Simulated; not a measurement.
# V_Br (−1) in a 60-atom cell of Na3BrO (Pm-3m)

Wanted: the geometry of V_Br at charge −1 in Na3BrO (Pm-3m), and the states that it brings. We take a cell of 60 host atoms with 1 Br taken out.

Method: plane-wave PAW DFT, PBEsol and r2SCAN; relaxation and single points of a defect supercell at fixed charge in a uniform background.

## (1) The starting structure

The cell holds 59 atoms: 36 Na, 11 Br and 12 O. Its edges and angles: a = 10.156 Å, b = 12.847 Å, c = 9.084 Å, α = 90.0°, β = 90.0°, γ = 108.4°. It derives from Na3BrO (space group Pm-3m). Nearest the centre at fractional (0.667, 0.667, 0.500): Na51 at 3.21 Å, Na36 at 3.21 Å, Na52 at 3.21 Å, Na24 at 3.21 Å, Na47 at 3.21 Å, Na32 at 3.21 Å, Na33 at 3.21 Å, Na48 at 3.21 Å. The cell carries charge −1.

Screening for the image-charge correction: ε∞ = 3.26, ε0 = 9.40, from a response run on this crystal (DFPT, PBEsol) at that run's own cell.

The cell's shortest repeat is 9.1 Å.

## (2) Relaxing the atoms, PBEsol

Each atom starts 0.05 Å or so off its site in a random direction: a symmetric start keeps its symmetry, and would miss off-centre moves and Jahn–Teller distortions. Forces are taken at one point at (¼, ¼, ¼). The cell holds 1 electron more than the neutral one, with a uniform background that keeps it neutral on the whole.

Input file qm1.relax/input.yaml:

```yaml
crystal:
  lattice:
    - [9.08406599, 4.54203299, 0.0]
    - [-9.08406599, 9.08406599, 0.0]
    - [0.0, 0.0, 9.08406599]
  atoms:
    - { symbol: Na, position: [0.16666667, 0.16666667, 0.25] }
    - { symbol: Na, position: [0.5, 0.0, 0.25] }
    - { symbol: Na, position: [0.83333333, 0.33333333, 0.25] }
    - { symbol: Na, position: [0.16666667, 0.41666667, 0.25] }
    - { symbol: Na, position: [0.5, 0.25, 0.25] }
    - { symbol: Na, position: [0.83333333, 0.08333333, 0.25] }
    - { symbol: Na, position: [0.0, 0.25, 0.0] }
    - { symbol: Na, position: [0.33333333, 0.08333333, 0.0] }
    - { symbol: Na, position: [0.66666667, 0.41666667, 0.0] }
    - { symbol: Br, position: [0.0, 0.0, 0.0] }
    - { symbol: Br, position: [0.33333333, 0.33333333, 0.0] }
    - { symbol: Br, position: [0.66666667, 0.16666667, 0.0] }
    - { symbol: O, position: [0.0, 0.25, 0.25] }
    - { symbol: O, position: [0.33333333, 0.08333333, 0.25] }
    - { symbol: O, position: [0.66666667, 0.41666667, 0.25] }
    - { symbol: Na, position: [0.16666667, 0.16666667, 0.75] }
    - { symbol: Na, position: [0.5, 0.0, 0.75] }
    - { symbol: Na, position: [0.83333333, 0.33333333, 0.75] }
    - { symbol: Na, position: [0.16666667, 0.41666667, 0.75] }
    - { symbol: Na, position: [0.5, 0.25, 0.75] }
    - { symbol: Na, position: [0.83333333, 0.08333333, 0.75] }
    - { symbol: Na, position: [0.0, 0.25, 0.5] }
    - { symbol: Na, position: [0.33333333, 0.08333333, 0.5] }
    - { symbol: Na, position: [0.66666667, 0.41666667, 0.5] }
    - { symbol: Br, position: [0.0, 0.0, 0.5] }
    - { symbol: Br, position: [0.33333333, 0.33333333, 0.5] }
    - { symbol: Br, position: [0.66666667, 0.16666667, 0.5] }
    - { symbol: O, position: [0.0, 0.25, 0.75] }
    - { symbol: O, position: [0.33333333, 0.08333333, 0.75] }
    - { symbol: O, position: [0.66666667, 0.41666667, 0.75] }
    - { symbol: Na, position: [0.16666667, 0.66666667, 0.25] }
    - { symbol: Na, position: [0.5, 0.5, 0.25] }
    - { symbol: Na, position: [0.83333333, 0.83333333, 0.25] }
    - { symbol: Na, position: [0.16666667, 0.91666667, 0.25] }
    - { symbol: Na, position: [0.5, 0.75, 0.25] }
    - { symbol: Na, position: [0.83333333, 0.58333333, 0.25] }
    - { symbol: Na, position: [0.0, 0.75, 0.0] }
    - { symbol: Na, position: [0.33333333, 0.58333333, 0.0] }
    - { symbol: Na, position: [0.66666667, 0.91666667, 0.0] }
    - { symbol: Br, position: [0.0, 0.5, 0.0] }
    - { symbol: Br, position: [0.33333333, 0.83333333, 0.0] }
    - { symbol: Br, position: [0.66666667, 0.66666667, 0.0] }
    - { symbol: O, position: [0.0, 0.75, 0.25] }
    - { symbol: O, position: [0.33333333, 0.58333333, 0.25] }
    - { symbol: O, position: [0.66666667, 0.91666667, 0.25] }
    - { symbol: Na, position: [0.16666667, 0.66666667, 0.75] }
    - { symbol: Na, position: [0.5, 0.5, 0.75] }
    - { symbol: Na, position: [0.83333333, 0.83333333, 0.75] }
    - { symbol: Na, position: [0.16666667, 0.91666667, 0.75] }
    - { symbol: Na, position: [0.5, 0.75, 0.75] }
    - { symbol: Na, position: [0.83333333, 0.58333333, 0.75] }
    - { symbol: Na, position: [0.0, 0.75, 0.5] }
    - { symbol: Na, position: [0.33333333, 0.58333333, 0.5] }
    - { symbol: Na, position: [0.66666667, 0.91666667, 0.5] }
    - { symbol: Br, position: [0.0, 0.5, 0.5] }
    - { symbol: Br, position: [0.33333333, 0.83333333, 0.5] }
    - { symbol: O, position: [0.0, 0.75, 0.75] }
    - { symbol: O, position: [0.33333333, 0.58333333, 0.75] }
    - { symbol: O, position: [0.66666667, 0.91666667, 0.75] }
  host:
    repeats: [1, 2, 2]
    atoms:
      - { symbol: Na, position: [0.16666667, 0.33333333, 0.5] }
      - { symbol: Na, position: [0.5, 0.0, 0.5] }
      # ... 13 more atoms of the perfect host
total_charge: -1
basis:
  ecutwfc: 420
  xc_grid: 2
hamiltonian:
  xc: pbesol
kpoints:
  mp_grid: { grid: [1, 1, 1], shift: [0.25, 0.25, 0.25] }
scf:
  occupations: { method: fixed }
  max_iter: 80
output:
  forces: true
  charged_corrections:
    epsilon: 3.26
    static_epsilon: 9.4
    defect_position: [0.666667, 0.666667, 0.5]
relax:
  f_tol: 0.02
  max_steps: 80
  random_displacement: { amplitude: 0.05, seed: 3850 }
checkpoint:
  write: "../qm1.relax.run"
  compress: false
  write_wavefunctions: true
  write_every: 100000
```

Command:

```sh
> dft run input.yaml --threads 4 --pin off --max-ram 7536MiB --backend cpu --events-out ev --progress --plain --runs-dir out
```

Numbers of over 12 decimals in the logs are rounded to 6 here.

What it wrote:

```text
[... repeated set-up lines and file paths are left out, and long positions are rounded to six places ...]
Engine: dft, aarch64-unknown-linux-gnu
Pseudopotentials: kind: paw
Pseudopotential: Na, paw, valence charge 9, recommended cutoff 420 eV (normal), Na.paw
Pseudopotential: Br, paw, valence charge 7, recommended cutoff 420 eV (normal), Br.paw
Pseudopotential: O, paw, valence charge 6, recommended cutoff 420 eV (normal), O.paw
Functional definition: PBEsol
  exchange = pbesol_x
  correlation = pbesol_c
Crystal: 59 atoms, lattice volume = 1124.429 Å³
Basis set: ecut = 420 eV, 22007 PW (Γ), exchange–correlation on 144×180×128 points (8 copies of the dense FFT grid, shifted against one another)
Bands: 296, of which v1, the nominal top of the filled ones, is band 237 counted from 1 (236 counted from 0)
Symmetry: 1 space group operations
k-points: 1
Non-local potential: Na, projectors of the file, l = 0: 3, l = 1: 2, l = 2: 1
Non-local potential: Br, projectors of the file, l = 0: 2, l = 1: 2, l = 2: 2
Non-local potential: O, projectors of the file, l = 0: 2, l = 1: 2, l = 2: 1
PAW form: soft (Blöchl's): semilocal exchange-correlation on the pseudo side does not see the compensation charge
PAW frozen core: Na, regenerated for the run's functional, and the local potential with it (the file was generated under x = pbe(κ = 0.804, μ = 0.219515), c = pbe(β = 0.066725))
PAW frozen core: Br, regenerated for the run's functional, and the local potential with it (the file was generated under x = pbe(κ = 0.804, μ = 0.219515), c = pbe(β = 0.066725))
PAW frozen core: O, regenerated for the run's functional, and the local potential with it (the file was generated under x = pbe(κ = 0.804, μ = 0.219515), c = pbe(β = 0.066725))
PAW one-centre angular grid: Na, 110 points (default); XC on 64 Gauss nodes
PAW one-centre angular grid: Br, 110 points (default); XC on 64 Gauss nodes
PAW one-centre angular grid: O, 110 points (default); XC on 64 Gauss nodes
Initial density: superposition of atomic densities (neutral atoms scaled as one to the charged cell's electrons: chi_scale 0, normalization atom), corrected by the library's trained network
Initial wavefunctions: pseudopotential atomic-orbital guess
Functional: x = pbesol(κ = 0.804, μ = 0.123457), c = pbesol(β = 0.046)
SCF iter   1: F=—  HF=-90006.513588 eV  |F-HF|=—  |Δ(HF+E_count)|=         —  Δρ=1.26e-2  dr2=3.81e0  ethr=1.77e-3  ⟨swp⟩=5.0  Hψ=847  notcnv=0  defer=57
preconditioner: auto → Resta (q_TF=auto, 2.362 Å⁻¹)  ε∞=4.0  [insulator: Δε(μ)=1.274 eV  Ē_g=7.623 eV  n_scr=252 (ndim 8)  ℏωp=13.1 eV  f_vac=0.045  ε∞_Penn≈4.0]
SCF iter   2: F=—  HF=-90005.727679 eV  |F-HF|=—  |Δ(HF+E_count)|=   7.86e-1  Δρ=5.71e-3  dr2=1.08e0  ethr=8.04e-4  ⟨swp⟩=2.0  Hψ=358  notcnv=0  defer=56
SCF iter   3: F=—  HF=-90005.535810 eV  |F-HF|=—  |Δ(HF+E_count)|=   1.92e-1  Δρ=3.82e-3  dr2=3.33e-1  ethr=2.27e-4  ⟨swp⟩=3.0  Hψ=324  notcnv=0  defer=57
SCF iter   4: F=—  HF=-90005.469446 eV  |F-HF|=—  |Δ(HF+E_count)|=   6.64e-2  Δρ=8.06e-4  dr2=1.83e-2  ethr=7.03e-5  ⟨swp⟩=2.0  Hψ=355  notcnv=0  defer=57
SCF iter   5: F=—  HF=-90005.467315 eV  |F-HF|=—  |Δ(HF+E_count)|=   2.13e-3  Δρ=4.08e-4  dr2=5.44e-3  ethr=3.85e-6  ⟨swp⟩=3.0  Hψ=315  notcnv=0  defer=57
SCF iter   6: F=—  HF=-90005.465624 eV  |F-HF|=—  |Δ(HF+E_count)|=   1.69e-3  Δρ=3.34e-4  dr2=1.28e-3  ethr=1.15e-6  ⟨swp⟩=2.0  Hψ=378  notcnv=0  defer=57
SCF iter   7: F=—  HF=-90005.465427 eV  |F-HF|=—  |Δ(HF+E_count)|=   1.97e-4  Δρ=6.95e-5  dr2=1.10e-4  ethr=2.70e-7  ⟨swp⟩=2.0  Hψ=322  notcnv=0  defer=57
SCF iter   8: F=-90005.465424 eV  HF=-90005.465424 eV  |F-HF|=1.22e-7  |Δ(HF+E_count)|=   3.58e-6  Δρ=2.04e-5  dr2=5.19e-6  ethr=2.11e-9  ⟨swp⟩=3.0  Hψ=908  notcnv=0
SCF 1 converged in 8 iterations: F = -90005.465424 eV  dr2 = 5.19e-6
  greatest PAW one-centre occupation: 0.999 electrons in one spin orbital (limit 2), on the Na atom at site 36 (counted from 0), in its partial waves of l = 0
relax step   1: F+E_penalty+E_count = -90005.46542367 eV  Δ(F+E_penalty+E_count) = +0.000e0 eV  max|allowed force component| = 3.938e-1 eV/Å  Δτ_max = 0.0000 Å  (8 SCF iters, dr2 threshold 1.00e-5 eV, accepted)
[... the SCF cycles and remarks between the steps are left out from here to the last step ...]
relax step   2: F+E_penalty+E_count = -90005.76393225 eV  Δ(F+E_penalty+E_count) = -2.985e-1 eV  max|allowed force component| = 1.900e-1 eV/Å  Δτ_max = 0.1119 Å  (7 SCF iters, dr2 threshold 9.69e-6 eV, accepted)
relax step   3: F+E_penalty+E_count = -90005.83542412 eV  Δ(F+E_penalty+E_count) = -7.149e-2 eV  max|allowed force component| = 1.641e-2 eV/Å  Δτ_max = 0.0476 Å  (7 SCF iters, dr2 threshold 2.26e-6 eV, accepted)
iter 1 solved again at ethr=2.90e-10 eV; its pass at ethr=3.10e-3 eV (dr2=1.38e-6 eV) is discarded
SCF iter   1: F=—  HF=-90005.837852 eV  |F-HF|=—  |Δ(HF+E_count)|=         —  Δρ=1.24e-5  dr2=1.39e-6  ethr=2.90e-10  ⟨swp⟩=1.0  Hψ=720  notcnv=0  defer=54
SCF iter   2: F=—  HF=-90005.835424 eV  |F-HF|=—  |Δ(HF+E_count)|=   2.43e-3  Δρ=9.33e-6  dr2=8.86e-7  ethr=2.90e-10  ⟨swp⟩=2.0  Hψ=479  notcnv=0  defer=54
SCF iter   3: F=—  HF=-90005.835424 eV  |F-HF|=—  |Δ(HF+E_count)|=   1.48e-8  Δρ=4.34e-6  dr2=2.30e-7  ethr=1.87e-10  ⟨swp⟩=2.0  Hψ=324  notcnv=0  defer=54
SCF iter   4: F=-90005.835424 eV  HF=-90005.835425 eV  |F-HF|=5.27e-9  |Δ(HF+E_count)|=   1.49e-7  Δρ=1.97e-6  dr2=4.30e-8  ethr=2.11e-11  ⟨swp⟩=4.0  Hψ=844  notcnv=0
SCF 4 converged in 4 iterations: F = -90005.835424 eV  dr2 = 4.30e-8
relax step   4: F+E_penalty+E_count = -90005.83542450 eV  Δ(F+E_penalty+E_count) = -3.733e-7 eV  max|allowed force component| = 1.641e-2 eV/Å  Δτ_max = 0.0000 Å  (4 SCF iters, accepted)
NSCF: frozen V_eff on 1 k-points
the band table was solved once a step of the walk had ended and its energy, with any forces and stress, was formed, with the checks that follow a solve (1272 applications of the Hamiltonian). They found nothing against the state; [...]
SCF converged after 4 iterations
Free energy (F): -90005.835424 eV
Harris-Foulkes:  -90005.835425 eV  (|F-HF|=5.27e-9)
Internal energy: -90005.835424 eV  (E = F + TS)
E sigma→0 (E₀):  -90005.835424 eV
Fermi energy:    5.308268 eV
--- Per-component energies (eV) ---
  E_band       = -7679.898373
  E_kinetic    = 7936.877621
  E_local      = -54383.750781  (includes V_loc(G=0)·N_el)
  E_nonlocal   = 5537.839006
  E_hartree    = 19633.365774
  E_xc         = -5164.525182
  E_vxc        = -4092.780015  (∫ρ·V_xc dr)
  E_paw        = -35174.661846  (= ΣΔE_a)
  E_vpaw       = -1944.851758  (= ΣTr[D̂ρ^β])
  E_aug_tail   = 0.028298  (compensation charges beyond the density's cutoff)
  E_ewald      = -28394.415718
  E_core_change = 3.407404  (= ΣΔE_core)
  E_smearing   = -0.000000  (= −TS)
  E_closure    = -0.000000  (closes the sum)
  E_deformation_potential = -11.165164  (in the stress; not in F)
  Σ components = -90005.835424   (vs F -90005.835424, Δ=0.00e0)
--- Forces (eV/Å), atoms counted from 1 ---
  atom   1  Na    -0.00011281     0.00135223     0.00202281
  atom   2  Na    -0.00157223     0.00307894     0.00415078
  [... 21 atoms left out ...]
  atom  24  Na     0.00238075    -0.01036121    -0.00297099
  [... 7 atoms left out ...]
  atom  32  Na    -0.01038974    -0.00620307     0.00238014
  atom  33  Na     0.00032209     0.00704334     0.00222335
  [... 1 atom left out ...]
  atom  35  Na    -0.00090542     0.00010690     0.00089469
  atom  36  Na    -0.00274525    -0.00674643     0.00333245
  [... 10 atoms left out ...]
  atom  47  Na     0.00022891    -0.00513689    -0.00724187
  atom  48  Na    -0.00020614     0.00666575    -0.00068280
  [... 2 atoms left out ...]
  atom  51  Na     0.00441211    -0.00046408    -0.00026760
  atom  52  Na    -0.00143829     0.00466073     0.00400401
  [... 1 atom left out ...]
  atom  54  Na    -0.00492368     0.00922247    -0.00178985
  [... 5 atoms left out ...]
  max |Σ_I F_I| component: 2.12e-4 eV/Å
--- Charged-cell corrections in eV (Makov–Payne, q = -1.000 e, ε = 9.400) ---
  F (periodic)     = -90005.835424  (uncorrected; the corrections below are reported, never added to it)
  E_corr1          = +0.204511  (monopole, q²α_M/2εL)
  F Makov-Payne    = -90005.630913  (F + E_corr1; no measured alignment; for a localised charge, not one spread in a band: unchecked)
  no potential alignment in this run, which stands beside a crystal: run the host's input off dft write-host-input, and read the two finished runs by dft place-levels (neither reads a slab, a wire or a sheet, whose cell leaves a vacuum)
--- Band table (eV) ---
  k-point 0: bands = ["-46.7036", "-46.6996", "-46.6981", "-46.6951", [... 288 left out ...] "10.8840", "10.9676", "10.9862", "11.0188"]
--- Relaxed structure (4 steps of the walk, 4 accepted, 0 SCFs on fresh bases) ---
  F+E_penalty+E_count = -90005.83542450 eV   max|allowed force component| = 1.641e-2 eV/Å
  atoms:
    - { symbol: Na, position: [0.167058, 0.166686, 0.248766] }
    - { symbol: Na, position: [0.499813, -0.000736, 0.249498] }
    [... 21 atoms left out ...]
    - { symbol: Na, position: [0.667646, 0.422281, 0.499486] }
    [... 7 atoms left out ...]
    - { symbol: Na, position: [0.505181, 0.504571, 0.254454] }
    - { symbol: Na, position: [0.828755, 0.828230, 0.254580] }
    [... 1 atom left out ...]
    - { symbol: Na, position: [0.503425, 0.748140, 0.254653] }
    - { symbol: Na, position: [0.830879, 0.584722, 0.254727] }
    [... 10 atoms left out ...]
    - { symbol: Na, position: [0.504787, 0.504375, 0.744954] }
    - { symbol: Na, position: [0.829533, 0.829081, 0.744041] }
    [... 2 atoms left out ...]
    - { symbol: Na, position: [0.830090, 0.585462, 0.743731] }
    - { symbol: Na, position: [-0.005415, 0.748345, 0.499420] }
    [... 1 atom left out ...]
    - { symbol: Na, position: [0.666213, 0.911116, 0.499372] }
    [... 5 atoms left out ...]
```

It took 57 s on 4 threads of Arm Neoverse V1, shared host; peak memory 2 GiB; 3.6 min of CPU time.

Step by step:

| step | energy less that of the first step (eV) | largest force component (eV/Å) |
| --- | --- | --- |
| 1 | 0.0000 | 0.3938 |
| 2 | -0.2985 | 0.1900 |
| 3 | -0.3700 | 0.0164 |
| 4 | -0.3700 | 0.0164 |

The atoms that moved most (Å, from the sites as typed, ahead of the random displacement, the mean shift of all atoms taken out):

| atom | dx | dy | dz | length |
| --- | --- | --- | --- | --- |
| Na33 | 0.001 | -0.068 | 0.048 | 0.084 |
| Br26 | 0.004 | -0.081 | 0.005 | 0.082 |
| Br25 | -0.001 | 0.080 | -0.003 | 0.080 |
| Na32 | 0.002 | 0.064 | 0.047 | 0.079 |
| Na48 | 0.000 | -0.057 | -0.048 | 0.075 |
| Na51 | -0.053 | 0.003 | -0.051 | 0.073 |
| Na47 | 0.000 | 0.060 | -0.040 | 0.072 |
| Na24 | -0.046 | 0.054 | 0.002 | 0.071 |

The largest force component ends at 0.0164 eV/Å, within the tolerance of 0.02 eV/Å. The energy fell by 0.37 eV, counted from the randomly displaced start.

Neighbours of the ideal centre at the end:

| atom | distance (Å) |
| --- | --- |
| Na48 | 3.134 |
| Na33 | 3.135 |
| Na47 | 3.136 |
| Na50 | 3.136 |
| Na51 | 3.137 |
| Na32 | 3.137 |
| Na54 | 3.142 |
| Na24 | 3.143 |
| Na35 | 3.148 |
| Na53 | 3.151 |
| Na36 | 3.157 |
| Na52 | 3.160 |

(Continued in part 2 of 2.)

[Logs are printed without paths, hosts, clocks, repeated set-up lines and the standing remarks that a program may print on its own settings, such as how far it seeks lower states.]

[Hosts, paths, dates, database ids (printed as entryN), source tags and the programs' standing remarks are cut or masked in the printed files.]

[A defect's name tells the site on which it was built; relaxed atoms can leave that site.]

[For some hosts the program warned that the k-mesh of the response run may be too coarse for force constants and the static dielectric constant; such warnings are not shown here.]
